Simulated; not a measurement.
**Collinear magnetic orders of EuCuSeO**

A self-consistent run ends on one state, which hangs on the start. Several orders of EuCuSeO are therefore started and their energies compared.

Calculated with an electronic-structure code; LDA with U = 4.8 eV on Cu d and U = 4.8 eV on Eu f; plane-wave spin-polarised DFT, collinear, default PAW files, self-consistent single point.

Report form: the programs' logs are mostly left out.

## 1. The structure

The structure is tetragonal, space group P4/nmm (No. 129). The conventional cell has a = 4.022 Å, b = 4.022 Å, c = 8.993 Å, α = 90.00°, β = 90.00°, γ = 90.00°. Nearest to Eu lie 4 O at 2.30 Å. Nearest to Cu lie 4 Se at 2.49 Å. Nearest to Se lie 4 Cu at 2.49 Å. Nearest to O lie 4 Eu at 2.30 Å. Farther neighbours and most contacts between anions are not listed.

## 2. Run 1 (ferro ++++)

The first start has every moment pointing the same way.

input.yaml reads:

```yaml
crystal:
  lattice:
    - [4.022163, 0.0, 0.0]
    - [0.0, 4.022163, 0.0]
    - [0.0, 0.0, 8.99274]
  atoms:
    - { symbol: Eu, position: [0.5, 0.0, 0.624988], spin: 7.0 }
    - { symbol: Eu, position: [0.0, 0.5, 0.375012], spin: 7.0 }
    - { symbol: Cu, position: [0.0, 0.0, 0.0], spin: 1.0 }
    - { symbol: Cu, position: [0.5, 0.5, 0.0], spin: 1.0 }
    - { symbol: Se, position: [0.5, 0.0, 0.164019] }
    - { symbol: Se, position: [0.0, 0.5, 0.835981] }
    - { symbol: O, position: [0.0, 0.0, 0.5] }
    - { symbol: O, position: [0.5, 0.5, 0.5] }
magnetization:
  spin_polarized: true
kpoints:
  mp_grid: { grid: [8, 8, 4] }
hamiltonian:
  xc: lda
  hubbard:
    sites:
      - { species: Cu, l: d, u_eff: 4.8 }
      - { species: Eu, l: f, u_eff: 4.8 }
    projectors: ortho-atomic
scf:
  occupations: { method: fermi_dirac, width: 0.02 }
checkpoint:
  write: ground.run
  compress: false
  write_wavefunctions: false
  write_every: 100000
```

Launch:

```
dft run input.yaml --threads 4 --pin off --max-ram 8192MiB --backend cpu --events-out ev --progress --plain --runs-dir out
```

The job ended after 6 min (4 threads of Arm Neoverse V1, shared host; peak memory 3.5 GiB).

Site moment by atom:

| atom | site moment (μB) |
| --- | --- |
| Eu1 | 6.11 |
| Eu2 | 6.11 |
| Cu3 | -0.03 |
| Cu4 | -0.03 |
| Se5 | -0.05 |
| Se6 | -0.05 |
| O7 | -0.09 |
| O8 | -0.09 |

The run ends ferromagnetic, with moments up to 6.11 μB; some typed moments fell under 0.15 μB.

## 3. Start 2: antiferro +−+−

Now an order with opposed moments, at the same cutoff and smearing.

The shells start from the occupation matrices of the lowest run so far, in the hope that the orders share one orbital state.

input.yaml reads:

```yaml
crystal:
  lattice:
    - [4.022163, 0.0, 0.0]
    - [0.0, 4.022163, 0.0]
    - [0.0, 0.0, 8.99274]
  atoms:
    - { symbol: Eu, position: [0.5, 0.0, 0.624988], spin: 7.0 }
    - { symbol: Eu, position: [0.0, 0.5, 0.375012], spin: -7.0 }
    - { symbol: Cu, position: [0.0, 0.0, 0.0], spin: 1.0 }
    - { symbol: Cu, position: [0.5, 0.5, 0.0], spin: -1.0 }
    - { symbol: Se, position: [0.5, 0.0, 0.164019] }
    - { symbol: Se, position: [0.0, 0.5, 0.835981] }
    - { symbol: O, position: [0.0, 0.0, 0.5] }
    - { symbol: O, position: [0.5, 0.5, 0.5] }
magnetization:
  spin_polarized: true
kpoints:
  mp_grid: { grid: [8, 8, 4] }
hamiltonian:
  xc: lda
  hubbard:
    occupation_matrices:
      a0_more:
        matrix:
          - [0.9979, 0.0, 0.0, 0.0, 0.0, 0.0, 0.0]
          - [0.0, 0.998, 0.0, 0.0, 0.0, 0.0, 0.0]
          - [0.0, 0.0, 0.998, 0.0, 0.0, 0.0, 0.0]
          - [0.0, 0.0, 0.0, 0.3442, 0.0, 0.0, 0.0]
          - [0.0, 0.0, 0.0, 0.0, 0.998, 0.0, 0.0]
          - [0.0, 0.0, 0.0, 0.0, 0.0, 0.998, 0.0]
          - [0.0, 0.0, 0.0, 0.0, 0.0, 0.0, 0.998]
      a0_less:
        matrix:
          - [0.0056, 0.0, 0.0, 0.0, 0.0, 0.0, 0.0]
          - [0.0, 0.0046, 0.0, 0.0, 0.0, -0.0013, 0.0]
          - [0.0, 0.0, 0.0046, 0.0, 0.0, 0.0, 0.0013]
          - [0.0, 0.0, 0.0, 0.0151, 0.0, 0.0, 0.0]
          - [0.0, 0.0, 0.0, 0.0, 0.0057, 0.0, 0.0]
          - [0.0, -0.0013, 0.0, 0.0, 0.0, 0.0082, 0.0]
          - [0.0, 0.0, 0.0013, 0.0, 0.0, 0.0, 0.0082]
      a1_more:
        matrix:
          - [0.9979, 0.0, 0.0, 0.0, 0.0, 0.0, 0.0]
          - [0.0, 0.998, 0.0, 0.0, 0.0, 0.0, 0.0]
          - [0.0, 0.0, 0.998, 0.0, 0.0, 0.0, 0.0]
          - [0.0, 0.0, 0.0, 0.3442, 0.0, 0.0, 0.0]
          - [0.0, 0.0, 0.0, 0.0, 0.998, 0.0, 0.0]
          - [0.0, 0.0, 0.0, 0.0, 0.0, 0.998, 0.0]
          - [0.0, 0.0, 0.0, 0.0, 0.0, 0.0, 0.998]
      a1_less:
        matrix:
          - [0.0056, 0.0, 0.0, 0.0, 0.0, 0.0, 0.0]
          - [0.0, 0.0046, 0.0, 0.0, 0.0, -0.0013, 0.0]
          - [0.0, 0.0, 0.0046, 0.0, 0.0, 0.0, 0.0013]
          - [0.0, 0.0, 0.0, 0.0151, 0.0, 0.0, 0.0]
          - [0.0, 0.0, 0.0, 0.0, 0.0057, 0.0, 0.0]
          - [0.0, -0.0013, 0.0, 0.0, 0.0, 0.0082, 0.0]
          - [0.0, 0.0, 0.0013, 0.0, 0.0, 0.0, 0.0082]
      a2_more:
        matrix:
          - [0.9945, 0.0, 0.0, 0.0, 0.0]
          - [0.0, 0.9819, 0.0, 0.0, 0.0]
          - [0.0, 0.0, 0.9819, 0.0, 0.0]
          - [0.0, 0.0, 0.0, 0.9899, 0.0]
          - [0.0, 0.0, 0.0, 0.0, 0.9933]
      a2_less:
        matrix:
          - [0.994, 0.0, 0.0, 0.0, 0.0]
          - [0.0, 0.9749, 0.0, 0.0, 0.0]
          - [0.0, 0.0, 0.9749, 0.0, 0.0]
          - [0.0, 0.0, 0.0, 0.9865, 0.0]
          - [0.0, 0.0, 0.0, 0.0, 0.9918]
      a3_more:
        matrix:
          - [0.9945, 0.0, 0.0, 0.0, 0.0]
          - [0.0, 0.9819, 0.0, 0.0, 0.0]
          - [0.0, 0.0, 0.9819, 0.0, 0.0]
          - [0.0, 0.0, 0.0, 0.9899, 0.0]
          - [0.0, 0.0, 0.0, 0.0, 0.9933]
      a3_less:
        matrix:
          - [0.994, 0.0, 0.0, 0.0, 0.0]
          - [0.0, 0.9749, 0.0, 0.0, 0.0]
          - [0.0, 0.0, 0.9749, 0.0, 0.0]
          - [0.0, 0.0, 0.0, 0.9865, 0.0]
          - [0.0, 0.0, 0.0, 0.0, 0.9918]
    sites:
      - { site: 0, l: f, u_eff: 4.8, starting_ns: [{ spin: up, occupation_matrix: a0_more }, { spin: down, occupation_matrix: a0_less }] }
      - { site: 1, l: f, u_eff: 4.8, starting_ns: [{ spin: up, occupation_matrix: a1_less }, { spin: down, occupation_matrix: a1_more }] }
      - { site: 2, l: d, u_eff: 4.8, starting_ns: [{ spin: up, occupation_matrix: a2_more }, { spin: down, occupation_matrix: a2_less }] }
      - { site: 3, l: d, u_eff: 4.8, starting_ns: [{ spin: up, occupation_matrix: a3_less }, { spin: down, occupation_matrix: a3_more }] }
    projectors: ortho-atomic
scf:
  occupations: { method: fermi_dirac, width: 0.02 }
  lower_state_search: "off"
checkpoint:
  write: ground.run
  compress: false
  write_wavefunctions: false
  write_every: 100000
```

Elapsed: 2.6 min, on 4 threads; peak memory 1.7 GiB; 10 min of CPU time.

Site moment by atom:

| atom | site moment (μB) |
| --- | --- |
| Eu1 | 6.10 |
| Eu2 | -6.10 |
| Cu3 | 0.00 |
| Cu4 | 0.00 |
| Se5 | 0.01 |
| Se6 | -0.01 |
| O7 | 0.00 |
| O8 | 0.00 |

The run ends antiferromagnetic, with moments up to 6.10 μB; some typed moments fell under 0.15 μB, 1.75 meV an atom above the first run in free energy.

## 4. Order 3, typed as antiferro q=(0,1/2,1/2) +−+−+−−+

Wavevectors q are in fractions of the reciprocal vectors of the first cell as typed.

The shells start from the occupation matrices of the lowest run so far, in the hope that the orders share one orbital state.

The cell is doubled to 16 atoms to hold this order.

Edit input.yaml of step 3 so:

```diff
@@ -3,12 +3,20 @@
     - [4.022163, 0.0, 0.0]
-    - [0.0, 4.022163, 0.0]
-    - [0.0, 0.0, 8.99274]
+    - [0.0, 8.044326, 0.0]
+    - [0.0, 4.022163, 8.99274]
   atoms:
-    - { symbol: Eu, position: [0.5, 0.0, 0.624988], spin: 7.0 }
-    - { symbol: Eu, position: [0.0, 0.5, 0.375012], spin: -7.0 }
+    - { symbol: Eu, position: [0.5, 0.687506, 0.624988], spin: 7.0 }
+    - { symbol: Eu, position: [0.5, 0.187506, 0.624988], spin: -7.0 }
+    - { symbol: Eu, position: [0.0, 0.062494, 0.375012], spin: 7.0 }
+    - { symbol: Eu, position: [0.0, 0.562494, 0.375012], spin: -7.0 }
     - { symbol: Cu, position: [0.0, 0.0, 0.0], spin: 1.0 }
-    - { symbol: Cu, position: [0.5, 0.5, 0.0], spin: -1.0 }
-    - { symbol: Se, position: [0.5, 0.0, 0.164019] }
-    - { symbol: Se, position: [0.0, 0.5, 0.835981] }
-    - { symbol: O, position: [0.0, 0.0, 0.5] }
+    - { symbol: Cu, position: [0.0, 0.5, 0.0], spin: -1.0 }
+    - { symbol: Cu, position: [0.5, 0.25, 0.0], spin: -1.0 }
+    - { symbol: Cu, position: [0.5, 0.75, 0.0], spin: 1.0 }
+    - { symbol: Se, position: [0.5, 0.9179905, 0.164019] }
+    - { symbol: Se, position: [0.5, 0.4179905, 0.164019] }
+    - { symbol: Se, position: [0.0, 0.8320095, 0.835981] }
+    - { symbol: Se, position: [0.0, 0.3320095, 0.835981] }
+    - { symbol: O, position: [0.0, 0.75, 0.5] }
+    - { symbol: O, position: [0.0, 0.25, 0.5] }
+    - { symbol: O, position: [0.5, 0.0, 0.5] }
     - { symbol: O, position: [0.5, 0.5, 0.5] }
@@ -17,3 +25,3 @@
 kpoints:
-  mp_grid: { grid: [8, 8, 4] }
+  mp_grid: { grid: [7, 4, 3] }
 hamiltonian:
@@ -88,5 +96,9 @@
       - { site: 0, l: f, u_eff: 4.8, starting_ns: [{ spin: up, occupation_matrix: a0_more }, { spin: down, occupation_matrix: a0_less }] }
-      - { site: 1, l: f, u_eff: 4.8, starting_ns: [{ spin: up, occupation_matrix: a1_less }, { spin: down, occupation_matrix: a1_more }] }
-      - { site: 2, l: d, u_eff: 4.8, starting_ns: [{ spin: up, occupation_matrix: a2_more }, { spin: down, occupation_matrix: a2_less }] }
-      - { site: 3, l: d, u_eff: 4.8, starting_ns: [{ spin: up, occupation_matrix: a3_less }, { spin: down, occupation_matrix: a3_more }] }
+      - { site: 1, l: f, u_eff: 4.8, starting_ns: [{ spin: up, occupation_matrix: a0_less }, { spin: down, occupation_matrix: a0_more }] }
+      - { site: 2, l: f, u_eff: 4.8, starting_ns: [{ spin: up, occupation_matrix: a1_more }, { spin: down, occupation_matrix: a1_less }] }
+      - { site: 3, l: f, u_eff: 4.8, starting_ns: [{ spin: up, occupation_matrix: a1_less }, { spin: down, occupation_matrix: a1_more }] }
+      - { site: 4, l: d, u_eff: 4.8, starting_ns: [{ spin: up, occupation_matrix: a2_more }, { spin: down, occupation_matrix: a2_less }] }
+      - { site: 5, l: d, u_eff: 4.8, starting_ns: [{ spin: up, occupation_matrix: a2_less }, { spin: down, occupation_matrix: a2_more }] }
+      - { site: 6, l: d, u_eff: 4.8, starting_ns: [{ spin: up, occupation_matrix: a3_less }, { spin: down, occupation_matrix: a3_more }] }
+      - { site: 7, l: d, u_eff: 4.8, starting_ns: [{ spin: up, occupation_matrix: a3_more }, { spin: down, occupation_matrix: a3_less }] }
     projectors: ortho-atomic
```

The job ended after 81 s (4 threads; peak memory 2.6 GiB).

Site moment by atom:

| atom | site moment (μB) |
| --- | --- |
| Eu1 | 6.11 |
| Eu2 | -6.11 |
| Eu3 | 6.11 |
| Eu4 | -6.11 |
| Cu5 | 0.00 |
| Cu6 | 0.00 |
| Cu7 | 0.00 |
| Cu8 | 0.00 |
| Se9 | 0.00 |
| Se10 | 0.00 |
| Se11 | 0.00 |
| Se12 | 0.00 |
| O13 | -0.04 |
| O14 | 0.04 |
| O15 | -0.04 |
| O16 | 0.04 |

The run ends antiferromagnetic, with moments up to 6.11 μB; some typed moments fell under 0.15 μB, 1.54 meV an atom above the first run in free energy.

## 5. Run 4 (antiferro q=(0,0,1/2) +−+−+−+−)

A self-consistent run from these starting moments shows which magnetic state they lead to.

The shells start from the occupation matrices of the lowest run so far, in the hope that the orders share one orbital state.

The cell is doubled to 16 atoms to hold this order.

This run holds the same structure in another cell (b 8.044 → 4.022 Å, c 9.851 → 17.985 Å, α 65.9 → 90.0°).

Edit input.yaml of step 4 so:

```diff
@@ -3,21 +3,21 @@
     - [4.022163, 0.0, 0.0]
-    - [0.0, 8.044326, 0.0]
-    - [0.0, 4.022163, 8.99274]
+    - [0.0, 4.022163, 0.0]
+    - [0.0, 0.0, 17.98548]
   atoms:
-    - { symbol: Eu, position: [0.5, 0.687506, 0.624988], spin: 7.0 }
-    - { symbol: Eu, position: [0.5, 0.187506, 0.624988], spin: -7.0 }
-    - { symbol: Eu, position: [0.0, 0.062494, 0.375012], spin: 7.0 }
-    - { symbol: Eu, position: [0.0, 0.562494, 0.375012], spin: -7.0 }
+    - { symbol: Eu, position: [0.5, 0.0, 0.312494], spin: 7.0 }
+    - { symbol: Eu, position: [0.5, 0.0, 0.812494], spin: -7.0 }
+    - { symbol: Eu, position: [0.0, 0.5, 0.187506], spin: 7.0 }
+    - { symbol: Eu, position: [0.0, 0.5, 0.687506], spin: -7.0 }
[... 19 atom lines left out ...]
+    - { symbol: O, position: [0.0, 0.0, 0.25] }
+    - { symbol: O, position: [0.0, 0.0, 0.75] }
+    - { symbol: O, position: [0.5, 0.5, 0.25] }
+    - { symbol: O, position: [0.5, 0.5, 0.75] }
 magnetization:
@@ -25,3 +25,3 @@
 kpoints:
-  mp_grid: { grid: [7, 4, 3] }
+  mp_grid: { grid: [8, 8, 2] }
 hamiltonian:
@@ -101,4 +101,4 @@
       - { site: 5, l: d, u_eff: 4.8, starting_ns: [{ spin: up, occupation_matrix: a2_less }, { spin: down, occupation_matrix: a2_more }] }
-      - { site: 6, l: d, u_eff: 4.8, starting_ns: [{ spin: up, occupation_matrix: a3_less }, { spin: down, occupation_matrix: a3_more }] }
-      - { site: 7, l: d, u_eff: 4.8, starting_ns: [{ spin: up, occupation_matrix: a3_more }, { spin: down, occupation_matrix: a3_less }] }
+      - { site: 6, l: d, u_eff: 4.8, starting_ns: [{ spin: up, occupation_matrix: a3_more }, { spin: down, occupation_matrix: a3_less }] }
+      - { site: 7, l: d, u_eff: 4.8, starting_ns: [{ spin: up, occupation_matrix: a3_less }, { spin: down, occupation_matrix: a3_more }] }
     projectors: ortho-atomic
```

Elapsed: 5.7 min, on 4 threads; peak memory 2.8 GiB; 22 min of CPU time.

The run ends antiferromagnetic, with moments up to 6.11 μB; some typed moments fell under 0.15 μB, 0.507 meV an atom above the first run in free energy.

## 6. Energies of the orders

Lowest of the starts tried; no proof of the ground state; magnetic atoms are those with over 0.25 μB in the lowest state with moments; «order kept» is no where a typed moment turned over or fell under 0.15 μB. Ranking, by row:

| typed order | final state | order kept | energy over the lowest (meV an atom) | energy (meV a magnetic atom) | largest moment (μB) | net moment (μB a cell) | atoms |
| --- | --- | --- | --- | --- | --- | --- | --- |
| ferro ++++ | ferromagnetic | no | 0 | 0 | 6.11 | 12.35 | 8 |
| antiferro q=(0,0,1/2) +-+-+-+- | antiferromagnetic | no | 0.507 | 2.029 | 6.11 | 0 | 16 |
| antiferro q=(0,1/2,1/2) +-+-+--+ | antiferromagnetic | no | 1.542 | 6.167 | 6.106 | 0 | 16 |
| antiferro +-+- | antiferromagnetic | no | 1.749 | 6.997 | 6.103 | 0 | 8 |

## 7. Summary of results

* lowest state found: ferromagnetic (typed ferro ++++)
* largest site moment in that state: 6.11 μB
* net moment a cell in that state: 12.3 μB
* next state: antiferromagnetic, 2.03 meV a magnetic atom higher

In words: Of the runs that finished, the ferromagnetic state from the start «ferro ++++» lies lowest, with moments up to 6.11 μB, 2.0 meV a magnetic atom below the next, an antiferromagnetic state. These are free energies at a smearing of 0.02 eV; extrapolated to zero width the step to the next state is 2.80 meV a magnetic atom.

**Limits.** The k meshes of the cells are not all equivalent, which blurs small differences. Only free energies at a smearing of 0.02 eV are compared; with states at the Fermi level the differences shift at zero width. Only 4 distinct collinear end states were compared; further patterns, canted and longer-period orders are not in the ranking. The cell is a computed entry of a database, at its computed volume; whether it is the phase that this substance takes at low temperature was not checked, so the results belong to this structure alone. This state has no gap, for one spin at least. Whether the real crystal is a metal was not checked: correlation or a distortion that this level or cell lacks can open a gap in such compounds, and a U can create order in a metal. Open f shells have many stationary orbital fillings and no spin–orbit coupling acts here, so the state need not be the lowest and spin-only moments miss the orbital part.

[Logs and program files are shortened in this print: banners, set-up blocks, solver, clock and traceback lines can be left out without a mark of their own.]

[Logs are printed without paths, hosts, clocks, repeated set-up lines and the standing remarks that a program may print on its own settings, such as how far it seeks lower states.]

[Hosts, paths, dates, database ids (printed as entryN), source tags and the programs' standing remarks are cut or masked in the printed files.]

[Where a cell is said to come from a database of computed structures, the database is the Materials Project.]
